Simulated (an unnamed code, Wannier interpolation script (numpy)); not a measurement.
# TiAu: cost and accuracy of the Hall conductivities, part 2 of 3

Aim: repeat the whole chain for TiAu with tighter settings, and see what each step buys.

unnamed code; PBEsol, plane waves, spinors with spin–orbit coupling; Wannier interpolation.

So far. Step 5 (Self-consistent run, the unnamed code): The run ends ferromagnetic, in the typed pattern. Step 5 (Self-consistent run, the unnamed code): Against the run before, the free energy moves by -64 meV an atom.

### 6. Wannier functions

Level of this step: PBEsol plane-wave DFT on spinors with spin-orbit coupling, norm-conserving fully relativistic potentials; Wannier functions (unnamed code).

The Wannier step is made anew for this run.

Trial orbitals: Ti 4s, Ti 4p, Ti 3d, Au 6s, Au 6p and Au 5d (36 spinor functions). The windows are counted from the Fermi energy of the run before: outer to 37.3 eV above it, frozen to 3.0 eV.

File input.yaml:

```yaml
crystal:
  lattice:
    - [3.254, 0.0, 0.0]
    - [0.0, 3.254, 0.0]
    - [0.0, 0.0, 3.254]
  atoms:
    - { symbol: Ti, position: [0.5, 0.5, 0.5], spin: 1.0, spin_axis: [0.0, 0.0, 1.0] }
    - { symbol: Au, position: [0.0, 0.0, 0.0] }
kpoints:
  mp_grid: { grid: [7, 7, 7] }
scf:
  occupations: { method: fermi_dirac, width: 0.05 }
  n_extra_bands: 23
  max_iter: 120
hamiltonian:
  xc: pbesol
  pseudopotentials: { kind: nc_fr }
magnetization:
  noncollinear: true
  spin_orbit: true
basis:
  ecutwfc: 910.0
checkpoint:
  read: ck
  post_process_only: true
output:
  wannier:
    kmesh: [4, 4, 4]
    projections:
      - { species: Ti, l: s, shell: 4 }
      - { species: Ti, l: p, shell: 4 }
      - { species: Ti, l: d, shell: 3 }
      - { species: Au, l: s, shell: 6 }
      - { species: Au, l: p, shell: 6 }
      - { species: Au, l: d, shell: 5 }
    seedname: w
    disentanglement:
      window: [8.28, 54.56]
      frozen_window: [8.28, 20.26]
      conv_tol: 1.0e-07
      mix: 0.5
    minimise: true
    conv_tol: 1.0e-05
    max_iter: 1500
    write_tb: true
    ahc: { kmesh: [16, 16, 16], sigma_tolerance_s_per_cm: 10.0 }
```

The run is started by

```
$ dft run input.yaml --threads 2 --pin off --max-ram 5120MiB --backend cpu --events-out ev --progress --plain --runs-dir out
```

Numbers of over 12 decimals in the logs are rounded to 6 here.

What it wrote:

```text
[...]
Ti: the file doesn't list 4p, so it is added from the neutral free atom
Au: the file doesn't list 6p, so it is added from the neutral free atom
[...]
Crystal: 2 atoms, lattice volume = 34.455 Å³
Basis set: ecut = 910 eV, 2109 PW (Γ)
Bands: 54, of which v1, the nominal top of the filled ones, is band 31 counted from 1 (30 counted from 0)
Symmetry: 8 space group operations + 8 with time reversal
[...]
k-point 0: bands = [... 27 lower, 13.5209, 17.1862, 17.1871, 18.0918, 18.0931, 18.9785, 19.0127, 19.0589, ... 19 higher]
  k-point 1: bands = [... 27 lower, 13.4881, 16.9939, 17.2210, 17.9063, 18.0737, 18.4963, 18.6173, 18.9092, ... 19 higher]
  k-point 2: bands = [... 27 lower, 13.4756, 16.5362, 16.8736, 17.3932, 17.4717, 17.7963, 17.8849, 18.2529, ... 19 higher]
  k-point 39: bands = [... 27 lower, 14.8454, 15.5187, 15.6262, 15.9398, 16.1022, 18.8807, 18.8863, 19.9293, ... 19 higher]
[...]
[key lines of the parts left out:]
Magnetization: |M| = 1.0919 μB,  M = (-0.0000, -0.0000, +1.0919) μB
Free energy (F): -5632.219995 eV
Fermi energy:    17.261054 eV
```

The job ended after 3.8 min (2 threads of Arm Neoverse V1, shared host; peak memory 0.96 GiB; 7.5 min of CPU time).

Numbers from this step:

```yaml
gauge_invariant_spread: 27.99 Å²
total_spread: 34.06 Å²
line_searches_of_the_spread: 34
subspace_iterations: 80
mean_miss_of_frozen_states_between_mesh_points: 0.003904 eV
```

The run warns that some states missed the solver's threshold; the test on the path below shows whether that reached the model.

### 7. Sums over the zone

The script again builds its own model from the overlaps and sums it.

File berry.in:

```
seed = w
model = projections
fermi_energy = 17.26105
temperature = 300
threads = 2
electrons = 15
moments = -0.000 0.000 0.702  -0.000 0.000 0.108
meshes = 16 16 16  36 36 36  56 56 56
reduce_mesh = true
outer_window = 8.28 53.50
frozen_window = 8.28 20.26
subspace_iterations = 15
spread_steps = 150
start = atomic
l_leaves_out = 2 5  # p shells of the metals
broadening = 0.1
plane = -0.5 -0.5 -0.0  1 0 0  0 1 0
plane_points = 61
node_window = 0.2
node_mesh = 14
tight_binding_limit = true
bands_file = bands.tsv
path = 0 0 0  0 0.5 0  0.5 0.5 0  0 0 0  0.5 0.5 0.5  0 0.5 0
check_window = 1.5
```

The run is started by

```
$ python berry.py berry.in
```

What it wrote:

```text
Wannier interpolation of Berry-phase quantities

 bands 88, functions 36, k-points 64 (4 4 4), neighbours 6
 states in the outer window: 62 to 71; frozen: 20 to 24
 subspace: Omega_I = 28.3095 A^2 after 15 iterations; least singular value of the projections 6.31e-02; spread descent 41 steps; share on the trial orbitals 0.9864
 total spread 45.8626 A^2
   n      centre (A)                     spread (A^2)
   1    1.6270    1.6270    1.6270     1.5879
   2    1.6270    1.6270    1.6270     1.5830
   3    1.6270    1.6270    1.6270     2.0222
   4    1.6270    1.6270    1.6270     2.0618
   5    1.6270    1.6270    1.6270     2.0228
   6    1.6270    1.6270    1.6270     2.0579
[...]
sums are averaged over 16 operations of the point group (8 with time reversal)
 Fermi level of the model for 15 electrons at 300 K: 17.2328 eV (-28 meV from the typed one)

 bands on the path within 1.5 eV of the Fermi level: miss against the run's own, r.m.s. 12.6 meV, largest 51 meV (907 levels)
 model ready after 11 s

 anomalous Hall conductivity at the Fermi level (S/cm)
   mesh            T = 0: yz          zx          xy    |  T: yz          zx          xy       seconds   points summed
   16   16   16          0.0         0.0      -654.1  |         0.0         0.0      -585.6       6.1      4096
   36   36   36          0.0         0.0      -611.4  |         0.0         0.0      -807.5       7.2      4800
   56   56   56          0.0         0.0      -612.8  |         0.0         0.0      -621.6      26.6     18432
 mesh 16 16 16: spin Hall z:xy x:yz y:zx     515.4     355.8     317.5; orbital    2878.2    3030.8    2741.2; Nernst   0.000   0.000  -1.600
 mesh 36 36 36: spin Hall z:xy x:yz y:zx     576.1     369.9     324.3; orbital    2896.6    3000.9    2778.6; Nernst   0.000   0.000  -1.410
 mesh 56 56 56: spin Hall z:xy x:yz y:zx     538.0     377.2     329.2; orbital    2888.6    2964.8    2746.0; Nernst   0.000   0.000  -1.994
 without the off-diagonal position elements, mesh 36 36 36, at T:         0.0         0.0      -812.5
 largest part removed by the averaging on the shifted mesh 16 16 16 (noise of model and mesh): ahc 10, shc 57, ohc 97

 at the Fermi level, T = 300 K: states below 14.998, density of states 2.220 /eV a cell
 anomalous Nernst conductivity yz zx xy (A/(m K)):     0.000     0.000    -1.994
 plasma energies xx yy zz (eV):    4.144    4.144    4.119
 spin moment of the model (muB):    0.000    0.000    1.016
 orbital moment about the atoms (muB):   0.0000   0.0000   0.0461
 spin Hall conductivity ((hbar/e) S/cm); rows current, columns field
   x         0.0        0.0        0.0
             0.0        0.0      377.2
             0.0     -329.2        0.0
   y         0.0        0.0     -377.2
             0.0        0.0        0.0
           329.2        0.0        0.0
   z         0.0      538.0        0.0
          -538.0        0.0        0.0
             0.0        0.0        0.0
 orbital (atom-centred) Hall conductivity ((hbar/e) S/cm); rows current, columns field
   x         0.0        0.0        0.0
             0.0        0.0     2964.8
             0.0    -2746.0        0.0
   y         0.0        0.0    -2964.8
             0.0        0.0        0.0
          2746.0        0.0        0.0
   z         0.0     2888.6        0.0
         -2888.6        0.0        0.0
             0.0        0.0        0.0
[...]
curvature map on 61 x 61 points: largest |Omega| x y z (A^2)        0.0        0.0      109.7

 touching points of neighbouring bands within 0.2 eV: 40 found (7 s; the search isn't exhaustive)
    k (fractional)              lower band  E-EF (eV)  Chern number
   0.0080   0.0080   0.0000       13      -0.047 line or unresolved
  -0.5000   0.0000  -0.4944       15       0.018 line or unresolved
   0.0000   0.5000  -0.4944       15       0.018 line or unresolved
  -0.2803   0.0000  -0.2803       14      -0.110 line or unresolved
   0.0000  -0.2803  -0.2803       14      -0.110 line or unresolved
  -0.0080  -0.0080   0.0000       13      -0.047 line or unresolved
   0.0000   0.5000   0.0179       17       0.056 line or unresolved
   0.5000   0.0000   0.0179       17       0.056 line or unresolved
   0.2194   0.2194   0.2153       13      -0.089       -1
   0.2580  -0.2772   0.0000       15       0.035 line or unresolved
  -0.2773   0.2579   0.0000       15       0.035 line or unresolved
  -0.2194  -0.2194  -0.2153       13      -0.089       +1
   0.2194   0.2194  -0.2153       13      -0.089       +1
  -0.2194  -0.2194   0.2153       13      -0.089       -1
   0.2437  -0.2108  -0.2086       13      -0.102 line or unresolved
  -0.2108   0.2437  -0.2086       13      -0.102 line or unresolved
  -0.2108   0.2437   0.2086       13      -0.102 line or unresolved
   0.2437  -0.2108   0.2086       13      -0.102 line or unresolved
   0.0430   0.5000   0.1225       16       0.100 line or unresolved
  -0.5000   0.0430   0.1225       16       0.100 line or unresolved
  -0.2740  -0.2681   0.0000       15       0.024 line or unresolved
   0.0000   0.3172   0.3169       15      -0.070 line or unresolved
   0.3172   0.0000   0.3169       15      -0.070 line or unresolved
   0.1495   0.2305  -0.5000       15      -0.099 line or unresolved
   0.2305   0.1495  -0.5000       15      -0.099 line or unresolved
   0.0080  -0.0080   0.0000       13      -0.047 line or unresolved
  -0.0080   0.0080   0.0000       13      -0.047 line or unresolved
   0.0249  -0.3494   0.5000       15       0.113 line or unresolved
  -0.3494   0.0249   0.5000       15       0.113 line or unresolved
   0.0000  -0.5000  -0.3547       15       0.123 line or unresolved
   0.5000   0.0000  -0.3547       15       0.123 line or unresolved
  -0.2717   0.0000   0.3219       14      -0.195 line or unresolved
   0.0000  -0.2717   0.3219       14      -0.195 line or unresolved
   0.3223   0.0000  -0.2711       14      -0.196 line or unresolved
   0.0000   0.3223  -0.2711       14      -0.196 line or unresolved
  -0.0430  -0.5000   0.1225       16       0.100 line or unresolved
   0.5000  -0.0430   0.1225       16       0.100 line or unresolved
   0.2803   0.0000   0.2803       14      -0.110 line or unresolved
   0.0000   0.2803   0.2803       14      -0.110 line or unresolved
  -0.2194   0.2194   0.2153       13      -0.089       -1

 done after 67 s
```

Elapsed: 67 s, on 2 threads; peak memory 0.32 GiB.

Counting electrons on the dense mesh moves the Fermi energy by -28 meV from the typed one; the mesh and smearing of the self-consistent run and the miss of the model all enter. All sums of the script use the moved value.

The model follows the run's bands within 1.5 eV of the Fermi energy to 13 meV r.m.s. and 51 meV at worst, inside the 50 and 400 meV that were set as limits.

On the meshes from coarse to fine the Hall conductivity along the spin axis at 300 K reads -586, -808 and -622 S/cm. The last step changes it by about 30 %, so the sum is not converged.

On the meshes from coarse to fine the spin Hall component z:xy at 300 K reads 515, 576 and 538 (hbar/e) S/cm. The last step changes it by about 7 %.

### 8. Self-consistent run, the unnamed code

The chain is run anew with the cutoff, the self-consistent mesh, the Wannier mesh and the top of the frozen window raised together, so their effects aren't told apart.

Starting order: parallel moments, majority spin along (0.00, 0.00, 1.00).

input.yaml, the sections that differ from step 6:

```yaml
kpoints:
  mp_grid: { grid: [8, 8, 8] }
  band_path:
    path:
      - [0.0, 0.0, 0.0]
      - [0.0, 0.5, 0.0]
      - [0.5, 0.5, 0.0]
      - [0.0, 0.0, 0.0]
      - [0.5, 0.5, 0.5]
      - [0.0, 0.5, 0.0]
    npoints: 15
basis:
  ecutwfc: 1140.0
output:
  write_bands: true
  eigenvalues: true
checkpoint:
  write: ck
# crystal, scf, hamiltonian, magnetization: as in step 6
```

The run is started by

```
$ dft run input.yaml --threads 2 --pin off --max-ram 5120MiB --backend cpu --events-out ev --progress --plain --runs-dir out
```

What it wrote:

```text
[...]
Crystal: 2 atoms, lattice volume = 34.455 Å³
Basis set: ecut = 1140 eV, 2969 PW (Γ)
Bands: 54, of which v1, the nominal top of the filled ones, is band 31 counted from 1 (30 counted from 0)
Symmetry: 8 space group operations + 8 with time reversal
[...]
k-points: 75 of 512 (time reversal used)
[...]
k-point 0: bands = [... 27 lower, 13.5263, 17.1940, 17.1945, 18.0570, 18.0587, 18.9910, 19.0246, 19.0707, ... 19 higher]
  k-point 1: bands = [... 27 lower, 13.5006, 17.0461, 17.2271, 17.9135, 18.0572, 18.6023, 18.7217, 18.9439, ... 19 higher]
  k-point 2: bands = [... 27 lower, 13.4757, 16.6698, 17.0751, 17.5539, 17.6581, 17.9889, 18.0705, 18.3806, ... 19 higher]
  k-point 74: bands = [... 27 lower, 14.8847, 15.3764, 15.5370, 15.6480, 15.7377, 19.0393, 19.0399, 19.5355, ... 19 higher]
[key lines of the parts left out:]
SCF converged after 16 iterations
Magnetization: |M| = 0.9958 μB,  M = (+0.0000, +0.0000, +0.9958) μB
Free energy (F): -5632.252485 eV
Fermi energy:    17.234492 eV
```

Elapsed: 2.7 min, on 2 threads; peak memory 0.96 GiB.

Numbers from this step:

```
Fermi energy  : 17.23 eV
magnetization : 0.9958 μB
```

The run ends ferromagnetic, in the typed pattern.

Against the run before, the free energy moves by -16 meV an atom.

### 9. Overlaps and projections

The Wannier step is made anew for this run.

Trial orbitals: Ti 4s, Ti 4p, Ti 3d, Au 6s, Au 6p and Au 5d (36 spinor functions). The windows are counted from the Fermi energy of the run before: outer to 37.3 eV above it, frozen to 4.0 eV.

input.yaml, the sections that differ from step 8:

```yaml
kpoints:
  mp_grid: { grid: [8, 8, 8] }
checkpoint:
  read: ck
  post_process_only: true
output:
  wannier:
    kmesh: [5, 5, 5]
    projections:
      - { species: Ti, l: s, shell: 4 }
      - { species: Ti, l: p, shell: 4 }
      - { species: Ti, l: d, shell: 3 }
      - { species: Au, l: s, shell: 6 }
      - { species: Au, l: p, shell: 6 }
      - { species: Au, l: d, shell: 5 }
    seedname: w
    disentanglement:
      window: [8.29, 54.53]
      frozen_window: [8.29, 21.23]
      conv_tol: 1.0e-07
      mix: 1.0
    minimise: true
    conv_tol: 1.0e-05
    max_iter: 1500
    write_tb: true
    ahc: { kmesh: [15, 15, 15], sigma_tolerance_s_per_cm: 50.0 }
# crystal, scf, hamiltonian, magnetization, basis: as in step 8
```

What it wrote:

```text
[...]
Ti: the file doesn't list 4p, so it is added from the neutral free atom
Au: the file doesn't list 6p, so it is added from the neutral free atom
[...]
Crystal: 2 atoms, lattice volume = 34.455 Å³
Basis set: ecut = 1140 eV, 2969 PW (Γ)
Bands: 54, of which v1, the nominal top of the filled ones, is band 31 counted from 1 (30 counted from 0)
Symmetry: 8 space group operations + 8 with time reversal
[...]
k-point 0: bands = [... 27 lower, 13.5263, 17.1940, 17.1945, 18.0570, 18.0587, 18.9910, 19.0246, 19.0707, ... 19 higher]
  k-point 1: bands = [... 27 lower, 13.5006, 17.0461, 17.2271, 17.9135, 18.0572, 18.6023, 18.7217, 18.9439, ... 19 higher]
  k-point 2: bands = [... 27 lower, 13.4757, 16.6698, 17.0751, 17.5539, 17.6581, 17.9889, 18.0705, 18.3806, ... 19 higher]
  k-point 74: bands = [... 27 lower, 14.8847, 15.3764, 15.5370, 15.6480, 15.7377, 19.0393, 19.0399, 19.5355, ... 19 higher]
[...]
[key lines of the parts left out:]
Magnetization: |M| = 0.9958 μB,  M = (-0.0000, +0.0000, +0.9958) μB
Free energy (F): -5632.252485 eV
Fermi energy:    17.234492 eV
```

The job ended after 5.1 min (2 threads; peak memory 2.1 GiB; 10 min of CPU time).

Read from the output:

* gauge-invariant spread: 28.98 Å²
* total spread: 35.18 Å²
* line searches of the spread: 38
* subspace iterations: 60
* mean miss of frozen states between mesh points: 0.003558 eV

The run warns that some states missed the solver's threshold; the test on the path below shows whether that reached the model.

(Part 2 of 3 ends here.)

[Logs and program files are shortened in this print: banners, set-up blocks, solver, clock and traceback lines can be left out without a mark of their own.]

[Logs are printed without paths, hosts, clocks, repeated set-up lines and the standing remarks that a program may print on its own settings, such as how far it seeks lower states.]

[Hosts, paths, dates, database ids (printed as entryN), source tags and the programs' standing remarks are cut or masked in the printed files.]

[Where a cell is said to come from a database of computed structures, the database is the Materials Project.]

[Lattice constants of own cells that a recipe calls measured were typed without a cited source.]
